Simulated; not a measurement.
# The substitutional impurity C_B in BP (F-43m) at charge −1, part 2 of 2

One charge state (−1) of a substitutional impurity in BP (F-43m), run in a cell of 54 host atoms with 1 B taken out and 1 C put in.

Plane-wave PAW DFT, r2SCAN; relaxation and single points of a defect supercell at fixed charge in a uniform background.

So far: Starting point; Relaxing the atoms, r2SCAN.

## Step 3: Single point on the relaxed structure

Level of this step: plane-wave PAW DFT, r2SCAN; single point of a charged defect supercell on the structure relaxed with r2SCAN; PAW set soft_1.

This run also reports how far each state near the gap is spread.

The input, qm1.point/input.yaml:

```yaml
crystal:
  checkpoint: "../qm1.relax.run"
  host: checkpoint
total_charge: -1
basis:
  ecutwfc: 500
  xc_grid: 2
hamiltonian:
  xc: r2scan
  pseudopotentials: { kind: paw, paw: { folder: soft_1 } }
kpoints:
  mp_grid: { grid: [2, 2, 2], shift: [0.5, 0.5, 0.5] }
scf:
  occupations: { method: fixed }
  max_iter: 60
output:
  forces: true
  eigenvalues: true
  charged_corrections:
    epsilon: 9.31
    static_epsilon: 9.42
    defect_position: [0.666667, 0.333333, 0.666667]
  eigenstates: { localisation: true }
  populations: true
  band_densities: [{ bands: [v1, v1] }, { bands: [c1, c1] }]
  write_density: true
  write_potential: true
  volumetric_format: npy
checkpoint:
  read: "../qm1.relax.run"
  write: "../qm1.point.run"
  compress: false
  write_wavefunctions: false
  write_every: 100000
```

Launch:

```console
$ dft run input.yaml --threads 4 --pin off --max-ram 7536MiB --backend cpu --events-out ev --progress --plain --runs-dir out
```

Numbers of over 12 decimals in the logs are rounded to 6 here.

The program printed:

```text
[...]
crystal.checkpoint: the structure is that of <dir>, a `relax` run, at its step 5: its result, under r2scan at a charge of -1 e; 54 atoms read, 0 with a starting moment; crystal.structure_sha256 for this input is
[...]
Crystal: 54 atoms, lattice volume = 630.129 Å³
Basis set: ecut = 500 eV, 16049 PW (Γ), exchange–correlation on 144×144×144 points (8 copies of the dense FFT grid, shifted against one another)
Bands: 163, of which v1, the nominal top of the filled ones, is band 109 counted from 1 (108 counted from 0)
Symmetry: 1 space group operations
[...]
k-points: 4 of 8 (time reversal used)
[...]
Stability of the state it starts from, as read at its close in the unpolarized treatment: not read negative (Ritz values of 1 − χ₀K, real part plus size of imaginary part, from 1.0 to 1.3, by its mixing steps under no symmetry)
[...]
SCF iter   1: F=—  HF=-24831.985112 eV  |F-HF|=—  |Δ(HF+E_count)|=         —  Δρ=1.59e-6  dr2=1.53e-8  dr2_τ=5.33e-10  ethr=2.22e-11  ⟨swp⟩=3.0  Hψ=1533  notcnv=0
[...]
SCF iter   2: F=-24831.985112 eV  HF=-24831.985112 eV  |F-HF|=4.03e-9  |Δ(HF+E_count)|=   6.34e-9  Δρ=1.02e-6  dr2=6.21e-9  dr2_τ=1.07e-10  ethr=7.02e-12  ⟨swp⟩=9.0  Hψ=3288  notcnv=0
SCF 1 converged in 2 iterations: F = -24831.985112 eV  dr2 = 6.21e-9
[...]
SCF converged after 2 iterations
Free energy (F): -24831.985112 eV
[...]
Internal energy: -24831.985112 eV  (E = F + TS)
E sigma→0 (E₀):  -24831.985112 eV
Fermi energy:    10.780926 eV
[...]
--- Forces (eV/Å), atoms counted from 1 ---
  atom   1  B      0.00098659     0.00141031     0.00047992
  atom   2  P      0.00237174     0.00219826     0.00023850
  [... 19 atoms left out ...]
  atom  22  P     -0.00057263    -0.00308719     0.00148789
  [... 1 atom left out ...]
  atom  24  P      0.00494041     0.00298877    -0.00437456
  [... 3 atoms left out ...]
  atom  28  P     -0.00032619     0.00199553    -0.00203407
  atom  29  B      0.00074187    -0.00034470    -0.00025985
  [... 5 atoms left out ...]
  atom  35  B     -0.00098552    -0.00090497    -0.00347699
  [... 4 atoms left out ...]
  atom  40  P      0.00034711     0.00356588     0.00513800
  [... 4 atoms left out ...]
  atom  45  B      0.00042002    -0.00006205    -0.00091096
  [... 1 atom left out ...]
  atom  47  C      0.00019698     0.00281921     0.00905636
  [... 3 atoms left out ...]
  atom  51  B      0.00155363     0.00048526    -0.00296946
  [... 1 atom left out ...]
  atom  53  B     -0.00047915    -0.00329484    -0.00053394
  [... 1 atom left out ...]
  max |Σ_I F_I| component: 5.83e-3 eV/Å
--- Charged-cell corrections in eV (Makov–Payne, q = -1.000 e, ε = 9.310 of the electrons, 9.420 with the ions) ---
[...]
E_corr1          = +0.260537  (monopole, q²α_M/2εL)
  F Makov-Payne    = n/a  (the rows are of the electrons' constant alone; dft place-levels tells what screens the charge)
[...]
--- Band table (eV) ---
[...]
[... further k-points left out ...]
--- Löwdin populations: 54 sites ---
  site symbol       q [e]
     0      B      3.6559
     1      P      4.3197
  [... 19 atoms left out ...]
    21      P      4.2322
  [... 1 atom left out ...]
    23      P      4.2399
  [... 3 atoms left out ...]
    27      P      4.2402
    28      B      3.6545
  [... 5 atoms left out ...]
    34      B      3.6592
  [... 4 atoms left out ...]
    39      P      4.2403
  [... 4 atoms left out ...]
    44      B      3.6545
  [... 1 atom left out ...]
    46      C      4.6834
  [... 3 atoms left out ...]
    50      B      3.6592
  [... 1 atom left out ...]
    52      B      3.6518
  [... 1 atom left out ...]
  spilling = 0.009604 (of n_electrons = 218.000000)
--- Band densities, each state counted as filled ---
  window                                       electrons  max residual (eV)  cut levels
  bands: [v1, v1]                               2.000000             1.4e-9           0
  bands: [c1, c1]                               2.000000             3.5e-5           1
```

It took 22 s on 4 threads of Intel Xeon Platinum 8259CL at 2.50GHz (Skylake/Cascade Lake), shared host; peak memory 2.6 GiB; 81 s of CPU time.

From eigenstates.tsv, first k-point; energies on the run's zero. The participation number counts the atoms that a state is spread over, of 54; bands count from 0.

```csv
spin,band,energy (eV),occupation,participation,largest share on,share
both,103,7.980,2.00,51.7,B21,0.03
both,104,7.980,2.00,51.7,B21,0.03
both,105,8.182,2.00,51.5,B21,0.02
both,106,8.918,2.00,52.0,B3,0.02
both,107,8.919,2.00,52.0,B19,0.02
both,108,10.564,2.00,28.0,C47,0.09
both,109,10.984,0.00,52.8,P40,0.03
both,110,10.984,0.00,52.9,P24,0.03
both,111,11.156,0.00,47.5,C47,0.05
both,112,11.347,0.00,49.9,P28,0.03
both,113,11.347,0.00,49.9,P24,0.03
```

Under r2SCAN at the first k-point of a 2×2×2 shifted mesh, the highest filled state is spread over 28 of 54 atoms, and the lowest empty one, 0.42 eV above it, is spread over 53 of 54 atoms.

Löwdin populations of the atoms near the centre, and their excess over far atoms of the same element, which can also hold differences between inequivalent host sites (the log counts sites from 0):

```csv
atom,distance from the centre (Å),electrons,excess
C47,0.01,4.683,-
P22,1.94,4.232,-0.083
P28,1.95,4.240,-0.075
P24,1.96,4.240,-0.076
P40,1.96,4.240,-0.075
B35,3.19,3.659,0.003
B29,3.19,3.655,-0.002
B53,3.19,3.652,-0.004
```

Smooth density of the highest filled band in the ac plane at fractional y = 0.333, through the centre, with atoms of B and C within 0.45 Å of it.

Ten steps, logarithmic in the rise over the least value, from '_' (0.000 Å⁻³) to '@' (0.066 Å⁻³), each cell a mean:
```
::----::::::::::::::--==::..____..::::------::......::
::::::::--====--..::--========----------::--====--....
__....::==++++==....--==++******++==--::::::==++++--..
____..::--==++==::..::==++******++--::::::::--======::
........::------::::----========--::........::::----::
--::....__..::------======--::--**##**==......::::::--
====--..____::----==++====--::==##@@@@%%==....::::----
==++==--..__::====--++====--::--##@@@@@@##::..------::
--==++==--::--====----==--==--::++##%%@@%%--::====--::
::--==--======--------::::--==--::++####**--==++++--..
..::::::--====--::::::::----====--::::------++****--__
::::::....--==--::__..::--========----::::==++****--..
------::....::--::......::--------======--==++++++--::
====--::....::------::....::::::::================----
++++==--..__..::--====::......::----++++==----------==
==**++--..__..::::--==--::__..::------====::......::::
--++++==--::::--::::--==--::::--======----::::::....::
::--====++++==--::::::------====------------======--::
....--==++****==::......::--======::::..::--==++++==::
____::--++****==::____......--====::..____::--======::
......::--==++==--::::::::....--==--::..__..::----::::
----::::::::--========----::..::======--..........::--
++==--::....::==++**++====--::::--++++==--..____..::--
==++==::..__..::--==++++==--::..::--======::..__..::::
```
Columns run along a (9.6 Å), rows up along c (9.6 Å). Atoms in or near the plane, at fractional coordinates: B at (0.00, 0.00), B at (0.00, 0.33), B at (0.00, 0.67), B at (0.34, 0.00), B at (0.33, 0.33), B at (0.34, 0.67), B at (0.67, 0.00), B at (0.67, 0.33), C at (0.67, 0.67).

Smooth density of the lowest empty band in the ac plane at fractional y = 0.333, through the centre, with atoms of B and C within 0.45 Å of it.

Values in units of 1e-2 Å⁻³, 13 rows by 16 columns, each cell a mean:
```
0.6 0.4 0.3 0.6 0.3 0.2 0.2 0.3 0.6 0.5 0.4 0.4 0.2 0.4 0.4 0.3
0.3 0.3 0.2 0.7 0.7 0.1 0.2 0.6 1.3 1.8 1.5 0.8 0.3 0.3 0.6 0.4
0.2 0.3 0.2 0.2 0.3 0.2 0.1 0.3 0.6 0.8 0.9 0.9 0.6 0.3 0.2 0.3
0.3 0.3 0.5 0.4 0.2 0.3 0.4 0.4 0.6 3.7 4.5 1.8 0.8 0.8 0.5 0.3
0.6 0.4 0.7 1.1 0.5 0.3 0.6 1.1 1.3 2.2 8.9 5.9 1.0 1.5 1.2 0.3
0.6 0.7 0.6 1.2 0.6 0.3 0.5 0.5 1.7 1.9 1.4 2.9 1.0 1.2 1.6 0.4
0.5 0.5 0.4 0.5 0.3 0.1 0.4 0.6 0.4 1.2 1.4 0.5 0.3 0.6 0.9 0.4
0.4 0.4 0.2 0.1 0.3 0.3 0.3 0.4 0.5 0.5 0.7 0.5 0.2 0.2 0.3 0.2
0.3 0.3 0.1 0.1 0.2 0.3 0.4 0.2 0.2 0.3 0.4 0.4 0.2 0.2 0.2 0.2
0.3 0.3 0.3 0.3 0.2 0.2 0.2 0.2 0.5 0.8 0.6 0.3 0.2 0.6 0.8 0.4
0.1 0.2 0.4 0.5 0.2 0.1 0.1 0.2 0.6 1.1 1.1 0.6 0.2 0.2 0.5 0.4
0.1 0.1 0.2 0.3 0.2 0.2 0.3 0.4 0.5 0.6 0.4 0.4 0.3 0.2 0.3 0.3
0.3 0.2 0.1 0.2 0.3 0.3 0.4 0.5 0.6 0.8 0.6 0.3 0.2 0.2 0.4 0.6
```
Columns run along a (9.6 Å), rows up along c (9.6 Å). Atoms in or near the plane, at fractional coordinates: B at (0.00, 0.00), B at (0.00, 0.33), B at (0.00, 0.67), B at (0.34, 0.00), B at (0.33, 0.33), B at (0.34, 0.67), B at (0.67, 0.00), B at (0.67, 0.33), C at (0.67, 0.67).

Electrostatic potential energy in the ac plane at fractional y = 0.333, through the centre, with atoms of B and C within 0.45 Å of it. With pseudopotentials it is smooth inside the atoms' cores, unlike the true potential.

Ten even steps from '_' (-33 eV) to '@' (12 eV), each cell a mean:
```
__..**%%########::____**%%####%%##::__..++%%########::
++++##%%**--==####++==##%%**--==####++==##%%**--==####
%%%%@@%%##--::==##%%%%%%%%**--::==##%%%%%%%%##--::==##
@@@@@@@@%%**====##@@@@@@@@%%**====##@@@@@@@@%%**====##
@@@@@@@@@@@@%%##%%@@@@@@@@@@%%####%%@@@@@@@@@@@@%%##%%
%%@@@@@@@@@@%%####%%@@@@@@@@@@%%####%%@@@@@@@@@@%%####
--##@@@@@@@@%%==..--##@@@@@@@@%%--..--##@@@@@@@@%%==..
__--##@@@@@@%%==____::##@@@@%%%%--____::##@@@@@@%%==__
__..**%%########--____**%%##**####::____++%%########::
++++##%%**--==####++==##%%**----**##++==##%%**--==####
%%%%@@%%##--::==##%%%%@@%%##--..==##%%%%@@%%**--::==##
@@@@@@@@%%**==++##@@@@@@@@%%**====##%%@@@@@@%%**==++##
@@@@@@@@@@@@%%##%%@@@@@@@@@@@@%%##%%@@@@@@@@@@%%####%%
%%@@@@@@@@@@%%####%%@@@@@@@@@@%%####%%@@@@@@@@@@%%####
--##@@@@@@@@%%==::--##@@@@@@@@%%==..--##@@@@@@@@%%==..
__--##@@@@@@%%==____::%%@@@@@@%%==____::##@@@@@@%%==__
__..**%%########--__..**%%########--__..++%%########::
++++##%%**--==####++==##%%**--==####++++##%%**--==**##
%%%%@@%%##--::==##%%%%@@%%##--::==##%%%%@@%%##--::==##
@@@@@@@@%%**==++##@@@@@@@@%%**====##@@@@@@@@%%**====##
@@@@@@@@@@@@%%##%%@@@@@@@@@@@@%%##%%@@@@@@@@@@@@%%##%%
%%@@@@@@@@@@%%####%%@@@@@@@@@@%%####%%@@@@@@@@@@%%####
--##@@@@@@@@%%==::--##@@@@@@@@%%==::--##@@@@@@@@%%==..
__::##@@@@@@%%==____::%%@@@@@@%%==____::##@@@@@@%%==__
```
Columns run along a (9.6 Å; values clipped at the 3rd and 97th percentile), rows up along c (9.6 Å). Atoms in or near the plane, at fractional coordinates: B at (0.00, 0.00), B at (0.00, 0.33), B at (0.00, 0.67), B at (0.34, 0.00), B at (0.33, 0.33), B at (0.34, 0.67), B at (0.67, 0.00), B at (0.67, 0.33), C at (0.67, 0.67).

From the caveats of place-levels on the r2SCAN run of this state at a 2×2×2 shifted mesh, each cut to its opening words:

- charge −1: it parts from the run at its places by a charge that spreads by about 2.4 Å along one vector (1.4 Å or more is wide), by its potential at epsilon 9.31, taken [...]
- charge −1: a band-filling correction moves a carrier to the host's band edge, which changes its energy by -0.235 eV
- charge −1: its alignment with the host at atomic sites is doubtful: the mean over the far sites moves by -0.1082 eV from their farther parts to their nearer, more than [...]

## Step 4: Outcome

* charge: −1
* total moment: none, the run has no spin polarisation
* energy gained in the first finished relaxation of this state as set up: 1.17 eV, from the randomly displaced start
* largest displacement from the ideal sites: 0.02 Å
* neighbours of C47: P 1.94, P 1.95, P 1.95, P 1.95, B 3.19, B 3.19, B 3.19, B 3.19, B 3.19, B 3.19, B 3.19, B 3.19, B 3.19, B 3.19 Å
* move of C47 off its site: 0.00 Å
* highest filled state at the first k-point: spread over 28 of 54 atoms
* lowest empty state at the first k-point: 0.42 eV above it, spread over 53 of 54 atoms

What this shows: At charge −1 the cell relaxes by 1.17 eV from its start (a figure that depends in part on that start) in its first finished relaxation; after the last one (r2SCAN) atoms stand up to 0.02 Å from the ideal sites; at the first k-point the highest filled state is spread over 28 of 54 atoms and the lowest empty one lies 0.42 eV above it. place-levels (r2SCAN) holds charge −1 at 0 μB (lowest) and 2 μB (0.52 eV over the lowest), and puts (0/−1) at 1.45 eV (with band filling) above the valence top, with a gap of 1.41 eV. The energy fell by 1.175 eV from the randomly displaced start; against the sites as typed, B29 ends farthest off, by 0.02 Å, once the mean shift is taken out. Against a neutral run at the same places, place-levels reads the difference in charge as wide (2.45 Å where it is widest against the cell, wide from 1.36 Å); the carrier so read can be that of either run. Under r2SCAN at a 2×2×2 shifted mesh, the place-levels run that reads this state adds a band-filling term of -0.24 eV, which it does where it finds carriers beyond a band edge of the host. What this leaves open: r2SCAN makes the gap too small and tends to spread out bound carriers.

[Logs are printed without paths, hosts, clocks, repeated set-up lines and the standing remarks that a program may print on its own settings, such as how far it seeks lower states.]

[Hosts, paths, dates, database ids (printed as entryN), source tags and the programs' standing remarks are cut or masked in the printed files.]

[A defect's name tells the site on which it was built; relaxed atoms can leave that site.]

[For some hosts the program warned that the k-mesh of the response run may be too coarse for force constants and the static dielectric constant; such warnings are not shown here.]
